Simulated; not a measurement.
# Collinear magnetic orders of MnAlGe

Wanted: the moments of MnAlGe and the energy of each order that was tried.

Main program and level: unnamed code; PBE; plane-wave spin-polarised DFT, collinear, PAW, self-consistent single point; PAW set soft_1.

This is a report of a sequence of runs, with most program output left out.

## (1) The structure

Symmetry: P4/nmm, No. 129, tetragonal system. Conventional cell: a = 3.914 Å, b = 3.914 Å, c = 5.933 Å, α = 90.00°, β = 90.00°, γ = 90.00°. Nearest to Mn lie 4 Al at 2.54 Å and 4 Ge at 2.57 Å and 4 Mn at 2.77 Å. Al has 4 Mn at 2.54 Å and 5 Ge at 2.65 to 2.77 Å nearest. Nearest to Ge lie 4 Mn at 2.57 Å and 5 Al at 2.65 to 2.77 Å. Farther neighbours are not listed.

## (2) Run 1 (ferro ++)

A self-consistent run from these starting moments shows which magnetic state they lead to.

All moments start parallel, the simplest order.

input.yaml

```yaml
crystal:
  lattice:
    - [3.914, 0.0, 0.0]
    - [0.0, 3.914, 0.0]
    - [0.0, 0.0, 5.933]
  atoms:
    - { symbol: Mn, position: [0.0, 0.0, 0.0], spin: 3.5 }
    - { symbol: Mn, position: [0.5, 0.5, 0.0], spin: 3.5 }
    - { symbol: Al, position: [0.5, 0.0, 0.727] }
    - { symbol: Al, position: [0.0, 0.5, 0.273] }
    - { symbol: Ge, position: [0.5, 0.0, 0.28] }
    - { symbol: Ge, position: [0.0, 0.5, 0.72] }
magnetization:
  spin_polarized: true
kpoints:
  mp_grid: { grid: [8, 8, 8] }
hamiltonian:
  xc: pbe
  pseudopotentials: { kind: paw, paw: { folder: soft_1 } }
scf:
  occupations: { method: fermi_dirac, width: 0.05 }
  lower_state_search: "off"
checkpoint:
  write: ground.run
  compress: false
  write_wavefunctions: false
  write_every: 100000
```

Launch:

```
$ dft run input.yaml --threads 4 --pin off --max-ram 15360MiB --backend cpu --events-out ev --progress --plain --runs-dir out
```

Run time: 12 s. Hardware: 4 threads of Arm Neoverse V2, shared host; peak memory 0.65 GiB; 44 s of CPU time.

Site moment by atom:

```csv
atom,site moment (μB)
Mn1,1.75
Mn2,1.75
Al3,-0.02
Al4,-0.02
Ge5,-0.05
Ge6,-0.05
```

The run ends ferromagnetic, with moments up to 1.75 μB.

## (3) Start 2: antiferro +−

Now an order with opposed moments, at the same cutoff and smearing.

Changes to input.yaml since step 2:

```diff
@@ -7,3 +7,3 @@
     - { symbol: Mn, position: [0.0, 0.0, 0.0], spin: 3.5 }
-    - { symbol: Mn, position: [0.5, 0.5, 0.0], spin: 3.5 }
+    - { symbol: Mn, position: [0.5, 0.5, 0.0], spin: -3.5 }
     - { symbol: Al, position: [0.5, 0.0, 0.727] }
@@ -27 +27,6 @@
   write_every: 100000
+output:
+  write_density: true
+  write_potential: true
+  elf: true
+  volumetric_format: npy
```

Elapsed: 24 s, on 4 threads; peak memory 0.67 GiB; 97 s of CPU time.

Site moment by atom:

```csv
atom,site moment (μB)
Mn1,2.10
Mn2,-2.10
Al3,0.00
Al4,0.00
Ge5,0.00
Ge6,0.00
```

The run ends antiferromagnetic, with moments up to 2.10 μB, 55.8 meV an atom above the first run in free energy.

Spin density in the ac plane at fractional y = 0.000, with atoms of Mn and Al and Ge within 0.2 Å of it.

Ten even steps from '0' (0.0 e/Å³) to '9' (4.0 e/Å³), each cell a mean:
```
64100000000024
21000000000001
00000000000000
00000000000000
00000000000000
00000000000000
00000000000000
00000000000000
00000000000000
00000000000000
00000000000000
00000000000000
00000000000000
00000000000000
00000000000000
00000000000000
00000000000000
00000000000000
10000000000001
53100000000014
95100000000027
```
Columns run along a (3.9 Å), rows up along c (5.9 Å). Atoms in or near the plane, at fractional coordinates: Mn at (0.00, 0.00), Al at (0.50, 0.73), Ge at (0.50, 0.28).

Valence density in the ac plane at fractional y = 0.000, with atoms of Mn and Al and Ge within 0.2 Å of it. It is the smooth field of the valence electrons, not physical close to the nuclei.

Values in e/Å³, 21 rows by 14 columns, each cell a mean:
```
19 11  3  1  0  0  0  0  0  0  0  1  5 14
 7  4  1  0  0  0  0  0  0  0  0  1  2  5
 1  1  0  0  0  0  0  0  0  0  0  0  1  1
 0  0  0  0  0  0  0  0  0  0  0  0  0  0
 0  0  0  0  0  0  0  0  0  0  0  0  0  0
 0  0  0  0  0  0  0  0  0  0  0  0  0  0
 0  0  0  0  0  0  0  0  0  0  0  0  0  0
 0  0  0  0  0  0  0  0  0  0  0  0  0  0
 0  0  0  0  0  0  0  0  0  0  0  0  0  0
 0  0  0  0  0  0  0  0  0  0  0  0  0  0
 0  0  0  0  0  0  0  0  0  0  0  0  0  0
 0  0  0  0  0  0  1  1  1  0  0  0  0  0
 0  0  0  0  0  1  2  2  1  1  0  0  0  0
 0  0  0  0  1  2  8 13  6  1  0  0  0  0
 0  0  0  0  1  5 24 40 18  3  1  0  0  0
 0  0  0  0  1  4 18 30 14  2  1  0  0  0
 0  0  0  0  1  1  4  6  3  1  0  0  0  0
 1  1  0  0  0  1  1  1  1  0  0  0  0  1
 4  3  1  0  0  0  0  0  0  0  0  0  1  3
16  9  3  1  0  0  0  0  0  0  0  1  4 11
27 16  4  1  0  0  0  0  0  0  0  1  7 19
```
Columns run along a (3.9 Å), rows up along c (5.9 Å). Atoms in or near the plane, at fractional coordinates: Mn at (0.00, 0.00), Al at (0.50, 0.73), Ge at (0.50, 0.28).

ELF in the ac plane at fractional y = 0.000, with atoms of Mn and Al and Ge within 0.2 Å of it. It is the smooth field of the valence electrons, not physical close to the nuclei.

Values, 21 rows by 14 columns, each cell a mean:
```
0.71 0.61 0.38 0.19 0.23 0.37 0.41 0.41 0.41 0.33 0.19 0.23 0.46 0.65
0.50 0.43 0.28 0.21 0.34 0.47 0.49 0.48 0.49 0.44 0.29 0.21 0.33 0.46
0.25 0.23 0.22 0.33 0.49 0.51 0.41 0.36 0.43 0.52 0.45 0.28 0.21 0.23
0.18 0.20 0.32 0.48 0.54 0.36 0.16 0.10 0.20 0.44 0.55 0.44 0.27 0.19
0.25 0.30 0.43 0.54 0.47 0.17 0.06 0.13 0.06 0.27 0.53 0.52 0.38 0.28
0.27 0.31 0.42 0.49 0.35 0.08 0.14 0.55 0.08 0.16 0.42 0.48 0.38 0.30
0.21 0.25 0.34 0.40 0.31 0.10 0.05 0.11 0.05 0.16 0.36 0.39 0.30 0.24
0.12 0.15 0.22 0.31 0.39 0.40 0.39 0.39 0.39 0.40 0.37 0.28 0.19 0.14
0.07 0.09 0.15 0.28 0.48 0.69 0.80 0.83 0.78 0.63 0.42 0.24 0.12 0.08
0.04 0.06 0.13 0.30 0.56 0.79 0.88 0.89 0.86 0.73 0.48 0.24 0.09 0.05
0.04 0.06 0.15 0.35 0.60 0.77 0.82 0.83 0.81 0.73 0.54 0.28 0.10 0.05
0.06 0.09 0.20 0.41 0.58 0.64 0.65 0.65 0.65 0.63 0.54 0.34 0.15 0.08
0.11 0.15 0.29 0.44 0.50 0.48 0.41 0.38 0.43 0.50 0.49 0.40 0.23 0.14
0.18 0.23 0.36 0.44 0.45 0.34 0.21 0.17 0.24 0.39 0.45 0.43 0.31 0.21
0.26 0.32 0.43 0.46 0.40 0.23 0.23 0.53 0.19 0.30 0.43 0.46 0.39 0.30
0.27 0.33 0.44 0.48 0.41 0.24 0.18 0.31 0.17 0.31 0.44 0.48 0.41 0.31
0.19 0.23 0.36 0.47 0.45 0.35 0.24 0.22 0.26 0.39 0.47 0.45 0.31 0.22
0.20 0.19 0.22 0.35 0.44 0.42 0.38 0.36 0.39 0.44 0.43 0.30 0.20 0.20
0.41 0.35 0.23 0.21 0.34 0.42 0.41 0.40 0.42 0.41 0.29 0.19 0.27 0.37
0.67 0.58 0.35 0.17 0.21 0.34 0.38 0.39 0.38 0.30 0.18 0.20 0.43 0.62
0.78 0.68 0.41 0.18 0.18 0.30 0.35 0.36 0.34 0.26 0.15 0.23 0.51 0.72
```
Columns run along a (3.9 Å), rows up along c (5.9 Å). Atoms in or near the plane, at fractional coordinates: Mn at (0.00, 0.00), Al at (0.50, 0.73), Ge at (0.50, 0.28).

## (4) Run 3 (antiferro q=(0,0,1/2) +−+−)

Wavevectors q are in fractions of the reciprocal vectors of the first cell as typed.

The cell is doubled to 12 atoms to hold this order.

input.yaml, the sections that differ from step 3:

```yaml
crystal:
  lattice:
    - [3.914, 0.0, 0.0]
    - [0.0, 3.914, 0.0]
    - [0.0, 0.0, 11.866]
  atoms:
    - { symbol: Mn, position: [0.0, 0.0, 0.0], spin: 3.5 }
    - { symbol: Mn, position: [0.0, 0.0, 0.5], spin: -3.5 }
    - { symbol: Mn, position: [0.5, 0.5, 0.0], spin: 3.5 }
    - { symbol: Mn, position: [0.5, 0.5, 0.5], spin: -3.5 }
    - { symbol: Al, position: [0.5, 0.0, 0.3635] }
    - { symbol: Al, position: [0.5, 0.0, 0.8635] }
    - { symbol: Al, position: [0.0, 0.5, 0.1365] }
    - { symbol: Al, position: [0.0, 0.5, 0.6365] }
    - { symbol: Ge, position: [0.5, 0.0, 0.14] }
    - { symbol: Ge, position: [0.5, 0.0, 0.64] }
    - { symbol: Ge, position: [0.0, 0.5, 0.36] }
    - { symbol: Ge, position: [0.0, 0.5, 0.86] }
kpoints:
  mp_grid: { grid: [8, 8, 4] }
# magnetization, hamiltonian, scf, checkpoint: as in step 3
# output: removed
```

It took 14 s on 4 threads; peak memory 1.2 GiB.

Site moment by atom:

```csv
atom,site moment (μB)
Mn1,1.75
Mn2,-1.75
Mn3,1.75
Mn4,-1.75
Al5,0.02
Al6,-0.02
Al7,-0.02
Al8,0.02
Ge9,-0.04
Ge10,0.04
Ge11,0.04
Ge12,-0.04
```

The run ends antiferromagnetic, with moments up to 1.75 μB, 2.42 meV an atom above the first run in free energy.

## (5) Start 4: antiferro q=(0,1/2,1/2) +−+−

This order needs a doubled cell of 12 atoms.

This run holds the same structure in another cell (b 3.914 → 7.828 Å, c 11.866 → 7.108 Å, α 90.0 → 56.6°).

input.yaml, the sections that differ from step 4:

```yaml
crystal:
  lattice:
    - [3.914, 0.0, 0.0]
    - [0.0, 7.828, 0.0]
    - [0.0, 3.914, 5.933]
  atoms:
    - { symbol: Mn, position: [0.0, 0.0, 0.0], spin: 3.5 }
    - { symbol: Mn, position: [0.0, 0.5, 0.0], spin: -3.5 }
    - { symbol: Mn, position: [0.5, 0.25, 0.0], spin: 3.5 }
    - { symbol: Mn, position: [0.5, 0.75, 0.0], spin: -3.5 }
    - { symbol: Al, position: [0.5, 0.6365, 0.727] }
    - { symbol: Al, position: [0.5, 0.1365, 0.727] }
    - { symbol: Al, position: [0.0, 0.1135, 0.273] }
    - { symbol: Al, position: [0.0, 0.6135, 0.273] }
    - { symbol: Ge, position: [0.5, 0.86, 0.28] }
    - { symbol: Ge, position: [0.5, 0.36, 0.28] }
    - { symbol: Ge, position: [0.0, 0.89, 0.72] }
    - { symbol: Ge, position: [0.0, 0.39, 0.72] }
kpoints:
  mp_grid: { grid: [8, 4, 8] }
# magnetization, hamiltonian, scf, checkpoint: as in step 4
```

Wall time 29 s (4 threads); peak memory 1.8 GiB; 1.9 min of CPU time.

The run ends antiferromagnetic, with moments up to 1.96 μB, 26.1 meV an atom above the first run in free energy.

## (6) Start 5: antiferro q=(1/2,1/2,1/2) +−+−

This order needs a doubled cell of 12 atoms.

This run holds the same structure in another cell (a 3.914 → 7.828 Å, b 7.828 → 5.535 Å, α 56.6 → 67.1°, β 90.0 → 56.6°, γ 90.0 → 45.0°).

input.yaml, the sections that differ from step 5:

```yaml
crystal:
  lattice:
    - [7.828, 0.0, 0.0]
    - [3.914, 3.914, 0.0]
    - [3.914, 0.0, 5.933]
  atoms:
    - { symbol: Mn, position: [0.0, 0.0, 0.0], spin: 3.5 }
    - { symbol: Mn, position: [0.5, 0.0, 0.0], spin: -3.5 }
    - { symbol: Mn, position: [0.0, 0.5, 0.0], spin: 3.5 }
    - { symbol: Mn, position: [0.5, 0.5, 0.0], spin: -3.5 }
    - { symbol: Al, position: [0.8865, 0.0, 0.727] }
    - { symbol: Al, position: [0.3865, 0.0, 0.727] }
    - { symbol: Al, position: [0.6135, 0.5, 0.273] }
    - { symbol: Al, position: [0.1135, 0.5, 0.273] }
    - { symbol: Ge, position: [0.11, 0.0, 0.28] }
    - { symbol: Ge, position: [0.61, 0.0, 0.28] }
    - { symbol: Ge, position: [0.39, 0.5, 0.72] }
    - { symbol: Ge, position: [0.89, 0.5, 0.72] }
kpoints:
  mp_grid: { grid: [4, 8, 8] }
# magnetization, hamiltonian, scf, checkpoint: as in step 5
```

Wall time 18 s (4 threads); peak memory 1.4 GiB; 71 s of CPU time.

The run ends antiferromagnetic, with moments up to 1.72 μB, 41.7 meV an atom above the first run in free energy.

## (7) Order 6, typed as antiferro q=(0,0,1/2) +−−+

This order needs a doubled cell of 12 atoms.

input.yaml, the sections that differ from step 6:

```yaml
crystal:
  lattice:
    - [3.914, 0.0, 0.0]
    - [0.0, 3.914, 0.0]
    - [0.0, 0.0, 11.866]
  atoms:
    - { symbol: Mn, position: [0.0, 0.0, 0.0], spin: 3.5 }
    - { symbol: Mn, position: [0.0, 0.0, 0.5], spin: -3.5 }
    - { symbol: Mn, position: [0.5, 0.5, 0.0], spin: -3.5 }
    - { symbol: Mn, position: [0.5, 0.5, 0.5], spin: 3.5 }
    - { symbol: Al, position: [0.5, 0.0, 0.3635] }
    - { symbol: Al, position: [0.5, 0.0, 0.8635] }
    - { symbol: Al, position: [0.0, 0.5, 0.1365] }
    - { symbol: Al, position: [0.0, 0.5, 0.6365] }
    - { symbol: Ge, position: [0.5, 0.0, 0.14] }
    - { symbol: Ge, position: [0.5, 0.0, 0.64] }
    - { symbol: Ge, position: [0.0, 0.5, 0.36] }
    - { symbol: Ge, position: [0.0, 0.5, 0.86] }
kpoints:
  mp_grid: { grid: [8, 8, 4] }
# magnetization, hamiltonian, scf, checkpoint: as in step 6
```

The job ended after 14 s (4 threads; peak memory 1.2 GiB).

The run ends antiferromagnetic, with moments up to 1.97 μB, 72.1 meV an atom above the first run in free energy.

## (8) The states side by side

Lowest of the starts tried; no proof of the ground state. Ranking, by row:

```csv
typed order,final state,order kept,energy over the lowest (meV an atom),energy (meV a magnetic atom),largest moment (μB),net moment (μB a cell),atoms
ferro ++,ferromagnetic,yes,0,0,1.754,3.439,6
"antiferro q=(0,0,1/2) +-+-",antiferromagnetic,yes,2.416,7.249,1.75,0,12
"antiferro q=(0,1/2,1/2) +-+-",antiferromagnetic,yes,26.08,78.25,1.96,0,12
"antiferro q=(1/2,1/2,1/2) +-+-",antiferromagnetic,yes,41.66,125,1.719,0,12
antiferro +-,antiferromagnetic,yes,55.82,167.4,2.103,0,6
"antiferro q=(0,0,1/2) +--+",antiferromagnetic,yes,72.06,216.2,1.971,0,12
```

## (9) Against a Heisenberg model

Couplings from a run on the lowest state (constrained moments), the nearest shells, then any above a tenth of the largest J:

```csv
pair,distance (Å),mean J (meV),range within the shell (meV)
Mn–Mn,2.77,5.55,0
Mn–Mn,3.91,3.13,0
Mn–Mn,5.54,-0.594,0
Mn–Mn,5.93,-0.120,0
Mn–Mn,6.19,0.784,0
Mn–Mn,6.55,-0.460,0
Mn–Mn,7.11,0.857,0
Mn–Mn,7.83,-0.124,0
```

With E = −Σ J e·e over ordered pairs, summed pair by pair out to 11.74 Å, the orders cost (meV a magnetic atom):

```csv
typed order,self-consistent,from the couplings
ferro ++,0.0,0.0
"antiferro q=(0,0,1/2) +-+-",7.2,7.8
"antiferro q=(0,1/2,1/2) +-+-",78.2,38.8
"antiferro q=(1/2,1/2,1/2) +-+-",125.0,52.5
antiferro +-,167.4,48.0
"antiferro q=(0,0,1/2) +--+",216.2,71.4
```

## (10) Outcome

| Quantity | Value |
| --- | --- |
| lowest state found | ferromagnetic (typed ferro ++) |
| largest site moment in that state | 1.75 μB |
| net moment a cell in that state | 3.44 μB |
| next state | antiferromagnetic, 7.25 meV a magnetic atom higher |

In words: Of the runs that finished, the ferromagnetic state from the start «ferro ++» lies lowest, with moments up to 1.75 μB, 7.2 meV a magnetic atom below the next, an antiferromagnetic state. The couplings rank the orders otherwise than the self-consistent runs; why was not tested.

**Limits.** Only free energies at a smearing of 0.05 eV are compared; with states at the Fermi level the differences shift at zero width. Only 6 distinct collinear end states were compared; further patterns, canted and longer-period orders are not in the ranking. The cell is a database entry; whether it is the phase that this substance takes at low temperature was not checked, so the results belong to this structure alone. The program's own search for lower states was off in the run that this rests on.

[Logs and program files are shortened in this print: banners, set-up blocks, solver, clock and traceback lines can be left out without a mark of their own.]

[Logs are printed without paths, hosts, clocks, repeated set-up lines and the standing remarks that a program may print on its own settings, such as how far it seeks lower states.]

[Hosts, paths, dates, database ids (printed as entryN), source tags and the programs' standing remarks are cut or masked in the printed files.]

[Where a cell is said to come from a database of computed structures, the database is the Materials Project.]
